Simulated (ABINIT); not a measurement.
# ZrO2 (Fm-3m): least direct gap against volume

The cell of ZrO2 (Fm-3m) is scaled evenly and the response computed anew at each volume, on one mesh. The atoms keep their fractional positions.

Symmetry: Fm-3m, No. 225, cubic system. The conventional cell has a = 5.070 Å, b = 5.070 Å, c = 5.070 Å, α = 90.00°, β = 90.00°, γ = 90.00°. Around Zr on site a lie 8 O at 2.20 Å. O on site c is surrounded by 4 Zr at 2.20 Å.

Method: ABINIT 10.8.3, LDA, independent particles, k-mesh 11×11×11, Lorentzian half width 0.04 eV.

Launch of the response step: `optic optic.abi`. The series took 4.3 min in all, its band step included, on 4 threads of Arm Neoverse V2, with other jobs on the host.

| V/V₀ | V (Å³, primitive cell) | least direct gap (eV) |
| --- | --- | --- |
| 0.94 | 30.63 | 4.016 |
| 0.97 | 31.60 | 3.923 |
| 1.00 | 32.58 | 3.817 |
| 1.03 | 33.56 | 3.709 |
| 1.06 | 34.54 | ? |

For small changes the quantity should be close to linear in ln V.

Working, on the rows shown:

| x = ln(V/V₀) | y = least direct gap |
| --- | --- |
| -0.0618754 | 4.016 |
| -0.0304592 | 3.923 |
| 0 | 3.817 |
| 0.0295588 | 3.709 |

Means: x̄ = -0.015694, ȳ = 3.8662. Σ(x − x̄)(y − ȳ) = -0.01564, Σ(x − x̄)² = 0.004645. Slope = -0.01564 / 0.004645 = -3.368; intercept = ȳ − slope · x̄ = 3.8134. The line misses the rows shown by at most 0.007 eV.

Predict the last column of the withheld row from the fit.

At x = 0.058269 the line gives y = 3.6172 eV. The run gave 3.606 eV, so the extrapolation is off by 0.011 eV, 3 % of the range in the table.

Between the rows on either side of x = 0 the slope is (3.709 − 3.923) / (0.029559 − (-0.030459)) = -3.566. That is a volume deformation potential of -3.6 eV: the least direct gap on this mesh widens by 36 meV for each per cent of compression. The cell comes from an older database entry, whose edges can be off by a per cent or so. LDA gaps are as a rule too small. Spin-orbit coupling is left out.
